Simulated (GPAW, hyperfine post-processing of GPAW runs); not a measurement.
# Reading the 17O spectrum of MgCrO3

Calculated values: DFT, revPBE+U, plane-wave PAW, GPAW setups, collinear spin, scalar-relativistic (GPAW), contact and point-dipole shifts scaled to 320 K with Θ = 0 K (a pure Curie law); spin-only moments, above the ordering temperature.

```xyz
10
Lattice="0.0000 -6.1098 0.0000 -5.2445 0.0000 0.0000 2.3081 0.0000 -4.7295" Properties=species:S:1:pos:R:3 pbc="T T T"
Cr   -3.2185    0.0000   -3.9180
Cr   -3.2185   -3.0549   -3.9180
Mg   -2.8629   -1.5275   -0.8368
Mg   -2.8629   -4.5824   -0.8368
O     0.3993    0.0000   -4.5982
O     0.3993   -3.0549   -4.5982
O    -3.1697    0.0000   -2.1562
O    -3.1697   -3.0549   -2.1562
O    -2.3192   -1.5275   -4.5560
O    -2.3192   -4.5824   -4.5560
```

17O MAS at 2.35 T (13.6 MHz), 30 kHz, 320 K; contact and dipolar shift alone, no orbital or quadrupolar part; lines under 1.5 % of the strongest are left out. Lines of the NMR spectrum (strongest = 100):

```csv
position (ppm),intensity
-6184.0,4.3
-4141.0,5.7
-4111.9,5.8
-3973.1,100
-1930.2,98
-1901.1,98
-1762.3,4.4
280.7,4.4
309.8,4.5
```

**Question.** Which lines are isotropic ones rather than spinning sidebands, and which O atoms give them?

Sidebands are spaced by 2211 ppm (the spinning rate over the resonance of 13.6 MHz). An isotropic line need not be the tallest: it is the area-weighted centre of its own family of sidebands, and the one that stays put when the rate is changed. Isotropic shifts: -1901 ppm for atom 5 and the 1 atom equivalent to it (bonded to 1 Cr at 1.76 Å), reduced anisotropy 1917 ppm; -1930 ppm for atom 7 and the 1 atom equivalent to it (bonded to 1 Cr at 1.76 Å), reduced anisotropy 1900 ppm; -3973 ppm for atom 9 and the 1 atom equivalent to it (bonded to 2 Cr at 1.88 Å), reduced anisotropy -1547 ppm. The families' total areas stand as 1:1:1; where areas are equal the match rests on the calculation.

Cost of the run (GPAW, SCF, revPBE+U, spin-polarised, MgCrO3, 10 atoms, k-mesh 3×4×4, cutoff 500 eV): 69 s of wall time on 4 MPI ranks of Arm Neoverse V1, shared host.

[Logs are printed without paths, hosts, clocks, repeated set-up lines and the standing remarks that a program may print on its own settings, such as how far it seeks lower states.]

[Hosts, paths, dates, database ids (printed as entryN), source tags and the programs' standing remarks are cut or masked in the printed files.]
